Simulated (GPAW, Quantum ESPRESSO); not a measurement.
# Near-edge structure at the Ni L₃ edge of NiS (P6_3mc), part 2 of 2

What does one-electron theory with a core hole give for the Ni L₃ edge of NiS (P6_3mc)?

GPAW 26.7.0; X-ray absorption from dipole matrix elements to empty bands, plane-wave PAW PBE.

So far. Step 2 (The field without a hole): The mesh shows no gap, so the system is treated as a metal and the core electron is put at the Fermi level (neutral cell).

### 4. Spectrum with XCH, Ni atom 1

The holes are 6.0 Å apart. In GPAW the data set carries the hole's charge, so charge=0 means a charged cell and charge=-1 a neutral one. The excited electron is kept in the cell, where it fills the lowest empty states and screens the hole. After the field has converged, empty bands are computed with the density fixed and the dipole matrix elements are summed.

The absorber has 3 S at 2.33 Å and 3 S at 2.48 Å (distorted octahedral, site symmetry 3m).

Input file xas.py:

```python
import numpy as np
from ase import Atoms
from ase.parallel import parprint, paropen
from gpaw import GPAW, PW, FermiDirac, Mixer, MixerDif, setup_paths
from gpaw.test import gen
setup_paths.insert(0, '.')
gen('Ni', name='fch2p', xcname='PBE', corehole=(2, 1, 1), write_xml=True)
from gpaw.mpi import world
world.barrier()

atoms = Atoms('Ni6S6',
    cell=[[-5.1684, 2.98397713, 0],
     [-5.1684, -2.98397713, 0],
     [3.4456, 0, 5.405]],
    scaled_positions=[[0.16666667, 0.16666667, 0.5],
     [0.5, 0.5, 0.5],
     [0.83333333, 0.83333333, 0.5],
     [0, 0, 0],
     [0.33333333, 0.33333333, 0],
     [0.66666667, 0.66666667, 0],
     [0.25833333, 0.925, 0.775],
     [0.59166667, 0.25833333, 0.775],
     [0.925, 0.59166667, 0.775],
     [0.425, 0.75833333, 0.275],
     [0.75833333, 0.09166667, 0.275],
     [0.09166667, 0.425, 0.275]],
    magmoms=[2.0, 2.0, 2.0, -2.0, -2.0, -2.0, 0.0, 0.0, 0.0, 0.0, 0.0, 0.0],
    pbc=True)
atoms.calc = calc = GPAW(legacy_gpaw=True, mode=PW(500, force_complex_dtype=True), xc='PBE', setups={0: 'fch2p'},
    kpts={'size': (4, 4, 4), 'gamma': True}, occupations=FermiDirac(0.1),
    charge=-1, mixer=MixerDif(0.05, 8, 50), maxiter=150,
    convergence={'density': 0.0001, 'eigenstates': 1e-6}, txt='scf.txt')
energy = atoms.get_potential_energy() + calc.get_reference_energy()
ef = calc.get_fermi_level()
out = dict(energy=energy, fermi=ef, forces=atoms.get_forces().tolist(), magmoms=atoms.get_magnetic_moments().tolist())
parprint(f'all-electron energy {energy:.4f} eV, Fermi level {ef:.4f} eV')
ev = np.array([[calc.get_eigenvalues(k, s) for k in range(len(calc.get_ibz_k_points()))] for s in range(calc.get_number_of_spins())])
out['homo'], out['lumo'], out['counts'] = ev[ev < ef].max(), ev[ev > ef].min(), sorted(set((ev < ef).sum((0, 2)).tolist()))
out['filled'] = (ev[:, 0] < ef).sum(1).tolist()

from ase.units import Ha
from gpaw.xas import dipole_matrix_elements
nb = int(calc.get_number_of_electrons() / 2) + 132
top, nb = nb, nb + 8 + nb // 12
nscf = calc.fixed_density(kpts={'size': (4, 4, 4), 'gamma': True}, nbands=nb,
    convergence={'bands': top, 'eigenstates': 1e-5}, maxiter=60, txt='nscf.txt')
cell = atoms.cell.array
ops = [cell.T @ U.T @ np.linalg.inv(cell.T) for U in nscf.wfs.kd.symmetry.op_scc]
E = np.arange(-6, 34, 0.1)
fwhm = np.interp(E, [4, 25], [0.9, 3.5])
Y, X, zero, highest = 0, 0, 1e9, 1e9
for spin in range(nscf.get_number_of_spins()):
    wfs = nscf.wfs
    A = dipole_matrix_elements(wfs.setups[0])
    eps = np.zeros((wfs.kd.nibzkpts, nb))
    d = np.zeros((3, A.shape[1], wfs.kd.nibzkpts, nb), complex)
    for kpt in wfs.kpt_u:
        if kpt.s == spin and 0 in kpt.P_ani:
            eps[kpt.k] = kpt.eps_n * Ha
            d[:, :, kpt.k] = (kpt.weight * wfs.nspins / 2) ** 0.5 * np.inner(A, kpt.P_ani[0])
    world.sum(eps)
    world.sum(d)
    T = np.einsum('amkn,bmkn->abkn', d, d.conj()).real
    T = sum(np.einsum('ai,ijkn,bj->abkn', R, T, R) for R in ops) / len(ops)
    empty = eps > ef
    zero, highest = min(zero, eps[empty].min()), min(highest, eps[:, top - 1].min())
    lines = [(eps, T, empty)] if spin == 0 else lines + [(eps, T, empty)]
for eps, T, empty in lines:
    f = np.einsum('aakn->akn', T).reshape(3, -1)
    x = eps.ravel() - zero
    w = np.interp(x, E, fwhm) / 2.35482
    g = np.exp(-0.5 * ((E[:, None] - x) / w) ** 2) / (w * (2 * np.pi) ** 0.5)
    Y = Y + (f * empty.ravel()) @ g.T
    X = X + (f * ~empty.ravel()) @ g.T
out.update(E=E.round(2).tolist(), xas=Y.tolist(), xes=X.tolist(), zero=zero, valid=highest - zero, nk=len(eps), nb=nb)
for i in range(0, len(E), 10):
    parprint(f'{E[i]:7.2f}', *(f'{v:10.3e}' for v in Y[:, i]))
import json
with paropen('out.json', 'w') as f:
    json.dump(out, f)
```

Started as:

```bash
$ OMP_NUM_THREADS=1 mpirun -n 4 gpaw python xas.py
```

Numbers of over 12 decimals in the logs are rounded to 6 here.

Log:

```text
Input parameters:
  charge: -1
  convergence: {density: 0.0001,
                eigenstates: 1e-06}
  kpts: {gamma: True,
         size: (4, 4, 4)}
  maxiter: 150
  mixer: {backend: pulay,
          beta: 0.05,
          method: difference,
          nmaxold: 8,
          weight: 50}
  mode: {ecut: 500.0,
         force_complex_dtype: True,
         name: pw}
  occupations: {fixmagmom: False,
                name: fermi-dirac,
                width: 0.1}
  setups: {0: fch2p}
  xc: PBE

Initialize ...

[... PAW data sets ...]

Reference energy: -312479.733714  # eV

Spin-polarized calculation.
Initial magnetic moment: 0.000000

[... convergence settings ...]
Symmetries present (total): 1
  [... symmetry matrices ...]

64 k-points: 4 x 4 x 4 Monkhorst-Pack grid + [1/8,1/8,1/8]
36 k-points in the irreducible part of the Brillouin zone
       k-points in crystal coordinates                weights
   0:     0.00000000    0.00000000    0.00000000          1/64
   1:     0.00000000    0.00000000    0.25000000          2/64
   2:     0.00000000    0.00000000    0.50000000          1/64
   3:     0.00000000    0.25000000   -0.25000000          2/64
   4:     0.00000000    0.25000000    0.00000000          2/64
   5:     0.00000000    0.25000000    0.25000000          2/64
   6:     0.00000000    0.25000000    0.50000000          2/64
   7:     0.00000000    0.50000000    0.00000000          1/64
   8:     0.00000000    0.50000000    0.25000000          2/64
   9:     0.00000000    0.50000000    0.50000000          1/64
          ...
  35:     0.50000000    0.50000000    0.50000000          1/64

Wave functions: Plane wave expansion
  Cutoff energy: 500.000 eV
  Number of coefficients (min, max): 4202, 4248
  Pulay-stress correction: 0.000000 eV/Ang^3 (de/decut=0.000000)
  Using FFTW library
  Wavefunction extrapolation:
    Improved wavefunction reuse through dual PAW basis

Occupation numbers: Fermi-Dirac:
  width: 0.1000  # eV

Eigensolver
   Davidson(niter=2)

Densities:
  Coarse grid: 32*32*35 grid
  Fine grid: 64*64*70 grid
  Total Charge: 0.000000

Density mixing:
  Method: difference
  Backend: pulay
  Linear mixing parameter: 0.05
  old densities: 8
  Width of damping distribution: 1.1
  Damping of long wavelength oscillations: 50

[... Hamiltonian set-up ...]
Number of atoms: 12
Number of atomic orbitals: 96
Number of bands in calculation: 84
Number of valence electrons: 133
Bands to converge: occupied

... initialized

Initializing position-dependent things.

Density initialized from atomic densities
Creating initial wave functions:
  84 bands from LCAO basis set

             S        S

                S
        Ni       Ni       Ni

            S        S
        Ni       Ni       Ni

Atomic positions and initial magnetic moments

Positions:
   0 Ni    -0.000000   -0.000000    2.702500    ( 0.0000,  0.0000,  2.0000)
   1 Ni    -3.445600    0.000000    2.702500    ( 0.0000,  0.0000,  2.0000)
   2 Ni    -6.891200    0.000000    2.702500    ( 0.0000,  0.0000,  2.0000)
   3 Ni     0.000000    0.000000    0.000000    ( 0.0000,  0.0000, -2.0000)
   4 Ni    -3.445600    0.000000    0.000000    ( 0.0000,  0.0000, -2.0000)
   5 Ni    -6.891200   -0.000000    0.000000    ( 0.0000,  0.0000, -2.0000)
   6 S     -3.445600   -1.989318    4.188875    ( 0.0000,  0.0000,  0.0000)
   7 S     -1.722800    0.994659    4.188875    ( 0.0000,  0.0000,  0.0000)
   8 S     -5.168400    0.994659    4.188875    ( 0.0000,  0.0000,  0.0000)
   9 S     -5.168400   -0.994659    1.486375    ( 0.0000,  0.0000,  0.0000)
  10 S     -3.445600    1.989318    1.486375    ( 0.0000,  0.0000,  0.0000)
  11 S     -1.722800   -0.994659    1.486375    ( 0.0000,  0.0000,  0.0000)

Unit cell:
           periodic     x           y           z      points  spacing
  1. axis:    yes   -5.168400    2.983977    0.000000    32     0.1539
[...]
iter:  41   -89.226325c  -5.74  -4.01c   -0.2856
iter:  42   -89.226339c  -6.46c -4.17c   -0.2885

Converged after 42 iterations.

Dipole moment: (-1.830216, -0.000004, 1.325195) |e|*Ang

Total magnetic moment: (0.000000, 0.000000, -0.288495)
Local magnetic moments:
   0 Ni ( 0.000000,  0.000000, -0.120857)
   1 Ni ( 0.000000,  0.000000,  0.076998)
   2 Ni ( 0.000000,  0.000000,  0.075545)
   3 Ni ( 0.000000,  0.000000, -0.123563)
   4 Ni ( 0.000000,  0.000000, -0.110591)
   5 Ni ( 0.000000,  0.000000, -0.019528)
   6 S  ( 0.000000,  0.000000, -0.010618)
   7 S  ( 0.000000,  0.000000, -0.010618)
   8 S  ( 0.000000,  0.000000, -0.010615)
   9 S  ( 0.000000,  0.000000, -0.009110)
  10 S  ( 0.000000,  0.000000, -0.009109)
  11 S  ( 0.000000,  0.000000, -0.009113)

Energy contributions relative to reference atoms: (reference = -312479.733714)

Kinetic:       +142.122675
Potential:     -125.284136
External:        +0.000000
XC:            -106.625930
Entropy (-ST):   -0.316014
Local:           +0.719058
SIC:             +0.000000
--------------------------
Free energy:    -89.384345
Extrapolated:   -89.226339

Spin contamination: 0.213615 electrons
Showing only first 2 kpts
                      Up                     Down
 Kpt  Band  Eigenvalues  Occupancy  Eigenvalues  Occupancy
  0    64      7.45743    0.99974      7.44426    0.99978
  0    65      7.73351    0.99596      7.69590    0.99722
  0    66      8.98563    0.00090      8.86275    0.00306
  0    67      8.98577    0.00090      8.86279    0.00306

  1    64      7.83188    0.98927      7.78722    0.99311
  1    65      7.84992    0.98717      7.82616    0.98986
  1    66      8.14696    0.79783      8.10353    0.85900
  1    67      8.20015    0.69865      8.11935    0.83873

Fermi level: 8.28423

No gap
No difference between direct/indirect transitions

Forces in eV/Ang:
  0 Ni   -0.00000   -0.00000    0.46570
  1 Ni    0.00000    0.00001    0.33823
  2 Ni    0.00000   -0.00001    0.35697
  3 Ni   -0.00001   -0.00001    0.28591
  4 Ni   -0.00000   -0.00005    0.36845
  5 Ni   -0.00000   -0.00002    0.39943
  6 S     0.43628    0.23295    0.01819
  7 S    -0.42001    0.26114    0.01816
  8 S    -0.01628   -0.49450    0.01818
  9 S     0.01061    0.70146   -0.73546
 10 S     0.60200   -0.35969   -0.73533
 11 S    -0.61259   -0.34130   -0.73537
Scalar-relativistic atomic PBE calculation for Ni (Nickel, Z=28)
Core hole in 2p state (2p occupation: 5.0)
600 radial gridpoints.
|------------------------------------------------|
|------------------------------------------------|
[... the atom generator's iteration count ...]

Energy contributions:
-------------------------
Kinetic:    +1508.614079
XC:           -60.924224
Potential:  -2935.817731
-------------------------
Total:      -1488.127876

state      eigenvalue         ekin         rmax
-----------------------------------------------
1s^2.0 :  -305.070947   390.530807        0.035
2s^2.0 :   -38.047733    74.588908        0.203
2p^5.0 :   -33.255824    72.708200        0.163
3s^2.0 :    -4.799907    16.836534        0.627
3p^6.0 :    -3.339942    15.010700        0.628
3d^8.0 :    -0.966398    10.916653        0.586
4s^2.0 :    -0.553032     1.881576        2.018
4p^0.0 :    -0.324080     1.185251        2.469
-----------------------------------------------
(units: Bohr and Hartree)

Generating PAW setup
Kinetic energy of the core from tauc = 1339.868001
Cutoffs:
rc(s)=2.200
rc(p)=2.280
rc(d)=2.150
rc(vbar)=2.220
rc(comp)=2.180
rc(nct)=2.280

Kinetic energy of the core states: 1327.453501
Charge: 1.0
Core electrons: 11.0
Valence electrons: 16.0
Pseudo-core charge: 0.031666
Shape function alpha=2.104
Pseudo-electron charge 3.605799
state    eigenvalue         norm
--------------------------------
4s(2) :    -0.553032     1.107753
*s    :     0.446968
3p(6) :    -3.339942     0.038395
4p(0) :    -0.324080     1.016119
3d(8) :    -0.966398     0.141032
*d    :     0.033602
--------------------------------

Diagonalizing with gridspacing h=0.050

state   all-electron     PAW
-------------------------------
4s:      -0.553032    -0.553400
3p:      -3.339942    -3.340599
3d:      -0.966398    -0.967084
*f:                   -0.020877
-------------------------------
all-electron energy -312568.9601 eV, Fermi level 8.2842 eV
  -6.00  1.184e-58  1.186e-58  1.394e-58
  -5.00  3.295e-42  3.298e-42  3.744e-42
  -4.00  1.011e-28  1.012e-28  1.108e-28
  -3.00  3.444e-18  3.446e-18  3.639e-18
  -2.00  1.317e-10  1.317e-10  1.339e-10
  -1.00  5.903e-06  5.903e-06  5.750e-06
  -0.00  4.640e-04  4.640e-04  4.302e-04
[...]
31.00  1.485e-04  1.485e-04  1.450e-04
  32.00  1.526e-04  1.526e-04  1.425e-04
  33.00  1.519e-04  1.519e-04  1.382e-04
```

The Ni L₃ spectrum, Ni atom 1, excited-electron core hole (neutral cell) (energy from the lowest empty level; intensity scaled to a mean of 1 over the first 20 eV; polarised curves are means over the symmetry-equivalent atoms):

| E (eV) | isotropic | ε ⊥ c | ε ∥ c |
| --- | --- | --- | --- |
| -2.0 | 0.00 | 0.00 | 0.00 |
| -1.5 | 0.00 | 0.00 | 0.00 |
| -1.0 | 0.04 | 0.04 | 0.04 |
| -0.5 | 0.68 | 0.70 | 0.66 |
| 0.0 | 2.93 | 3.01 | 2.79 |
| 0.5 | 4.39 | 4.49 | 4.18 |
| 1.0 | 2.93 | 2.99 | 2.82 |
| 1.5 | 0.81 | 0.85 | 0.74 |
| 2.0 | 0.09 | 0.10 | 0.08 |
| 2.5 | 0.04 | 0.05 | 0.03 |
| 3.0 | 0.15 | 0.18 | 0.11 |
| 3.5 | 0.33 | 0.38 | 0.22 |
| 4.0 | 0.50 | 0.55 | 0.38 |
| 4.5 | 0.75 | 0.77 | 0.71 |
| 5.0 | 1.05 | 1.03 | 1.09 |
| 5.5 | 1.04 | 0.99 | 1.15 |
| 6.0 | 1.05 | 0.97 | 1.19 |
| 6.5 | 1.31 | 1.24 | 1.44 |
| 7.0 | 1.51 | 1.47 | 1.60 |
| 7.5 | 1.41 | 1.40 | 1.43 |
| 8.0 | 1.22 | 1.23 | 1.19 |
| 8.5 | 1.08 | 1.10 | 1.05 |
| 9.0 | 0.99 | 1.00 | 0.96 |
| 9.5 | 0.91 | 0.91 | 0.90 |
| 10.0 | 0.84 | 0.84 | 0.86 |
| 10.5 | 0.81 | 0.80 | 0.84 |
| 11.0 | 0.84 | 0.83 | 0.84 |
| 11.5 | 0.87 | 0.87 | 0.86 |
| 12.0 | 0.86 | 0.87 | 0.84 |
| 12.5 | 0.84 | 0.84 | 0.82 |
| 13.0 | 0.81 | 0.82 | 0.80 |
| 13.5 | 0.79 | 0.80 | 0.79 |
| 14.0 | 0.78 | 0.78 | 0.78 |
| 14.5 | 0.76 | 0.76 | 0.76 |
| 15.0 | 0.74 | 0.75 | 0.73 |
| 15.5 | 0.73 | 0.75 | 0.69 |
| 16.0 | 0.73 | 0.76 | 0.66 |
| 16.5 | 0.75 | 0.79 | 0.67 |
| 17.0 | 0.78 | 0.82 | 0.70 |
| 17.5 | 0.83 | 0.86 | 0.77 |
| 18.0 | 0.87 | 0.89 | 0.84 |
| 18.5 | 0.92 | 0.91 | 0.92 |
| 19.0 | 0.95 | 0.93 | 0.99 |
| 19.5 | 0.96 | 0.93 | 1.03 |
| 20.0 | 0.96 | 0.92 | 1.03 |
| 20.5 | 0.93 | 0.90 | 1.00 |
| 21.0 | 0.90 | 0.88 | 0.96 |
| 21.5 | 0.88 | 0.86 | 0.92 |
| 22.0 | 0.87 | 0.85 | 0.90 |
| 22.5 | 0.87 | 0.86 | 0.90 |
| 23.0 | 0.89 | 0.88 | 0.91 |
| 23.5 | 0.91 | 0.90 | 0.92 |
| 24.0 | 0.93 | 0.93 | 0.93 |
| 24.5 | 0.95 | 0.96 | 0.95 |
| 25.0 | 0.98 | 0.98 | 0.97 |
| 25.5 | 1.00 | 1.00 | 0.99 |
| 26.0 | 1.02 | 1.02 | 1.01 |
| 26.5 | 1.02 | 1.02 | 1.03 |
| 27.0 | 1.02 | 1.01 | 1.04 |
| 27.5 | 1.01 | 1.00 | 1.03 |
| 28.0 | 0.99 | 0.97 | 1.01 |
| 28.5 | 0.96 | 0.95 | 0.99 |
| 29.0 | 0.94 | 0.93 | 0.97 |
| 29.5 | 0.93 | 0.92 | 0.95 |
| 30.0 | 0.93 | 0.93 | 0.94 |
| 30.5 | 0.94 | 0.94 | 0.94 |
| 31.0 | 0.95 | 0.96 | 0.94 |
| 31.5 | 0.96 | 0.98 | 0.93 |
| 32.0 | 0.97 | 0.99 | 0.92 |

Main maxima below 30 eV (height): 0.5 eV (4.39), 7.1 eV (1.51), 19.6 eV (0.96) and 26.7 eV (1.02). At an L edge the dipole rule selects empty d (and weakly s) states on the absorber, and the strong line at the onset measures the empty part of its d band. 2p–3d multiplets, which reshape such L edges, aren't in a one-electron spectrum.

The total-energy difference is 855.65 eV. One term is added: −5.77 eV, a third of the tabulated L₂–L₃ splitting, since the scalar-relativistic hole is their mean. The photon energy is then 849.89 eV. The tabulated edge of the element is 852.7 eV. The functional leaves an error of a few eV in such absolute values.

### 5. Runs not followed above

These runs aren't followed: redraws of a spectrum that repeat one shown, runs with a planted fault or a state judged unsound, or a program's part that gave no sound spectrum.

| program | step | status | elapsed |
| --- | --- | --- | --- |
| Quantum ESPRESSO | ground state | converged | 34 s |
| Quantum ESPRESSO | no core hole | timeout | 7.2 min |
| Quantum ESPRESSO | supercell ground state | converged | 4.4 min |
| Quantum ESPRESSO | core-hole potential | converged | 0.74 s |
| Quantum ESPRESSO | supercell with XCH | converged | 5.9 min |
| Quantum ESPRESSO | spectrum with XCH | timeout | 7.9 min |
| Quantum ESPRESSO | supercell with XCH | timeout | 3.9 min |

### 6. What came out

```
absorber and edge                               : Ni L₃, atom 1 of the ground-state input (counted from 1)
surroundings                                    : 3 S at 2.33 Å and 3 S at 2.48 Å (distorted octahedral, site symmetry 3m)
highest intensity below 24 eV                   : 0.5 eV above the zero, height 4.39
photon energy of the zero, with the added terms : 849.9 eV (raw 855.7 eV; uncertain by a few eV)
```

**Reading.** The Ni L₃ edge of atom 1, with 3 S at 2.33 Å and 3 S at 2.48 Å (distorted octahedral, site symmetry 3m), has its highest intensity of the first 24 eV at 0.5 eV above the zero, near 850 eV in photon energy (uncertain by a few eV), 4.4 times the mean level of the first 20 eV (Gaussian full width 0.9 eV up to 4 eV, rising linearly to 3.5 eV at 25 eV). At the Ni L₃ edge of atom 1 polarisation matters most near 0.4 eV, where the curves differ by 0.3 on this scale. The same cell was also set up in Quantum ESPRESSO; that part failed, was judged unsound or used a data set known to give false states; its runs are listed without their results. 1 further run of this session is left out of this account as redundant. The hole lies in one spin channel, while the script sums the empty states of both and takes the lower zero; where the two channels are split, this blurs and shifts the curve. One-electron theory leaves out the 2p–3d multiplets that shape measured L edges of 3d elements, and the L₂ edge isn't added. The unit cell's mesh shows no gap over 0.35 eV. That is right for a metallic compound; for a small-gap or correlated insulator it would be the fault of the functional or of the assumed magnetic order, and the hole would be screened too well. The starting moments shrank to 0.15 μB or less, so this is hardly a magnetic state. The holes are only 6.0 Å apart, so the shape is probably not converged with cell size; no larger cell was run here. The mesh is coarse (0.32 Å⁻¹ between points), so small maxima may be mesh ripples. The structure is a published determination, not relaxed.

[Banner, clock and machine lines of the logs are left out without a mark of their own.]

[Logs are printed without paths, hosts, clocks, repeated set-up lines and the standing remarks that a program may print on its own settings, such as how far it seeks lower states.]

[Hosts, paths, dates, database ids (printed as entryN), source tags and the programs' standing remarks are cut or masked in the printed files.]

[Lists of maxima count a maximum above −3 eV only where it reaches 4 % of the highest in the window and stands out from its surroundings by 2 % of it (1.5 % where it reaches 55 %); shoulders and weaker maxima are passed over, and of the rest the first, up to two pre-edge ones and the few strongest are named.]

[This study's Quantum ESPRESSO runs used version 7.5.]
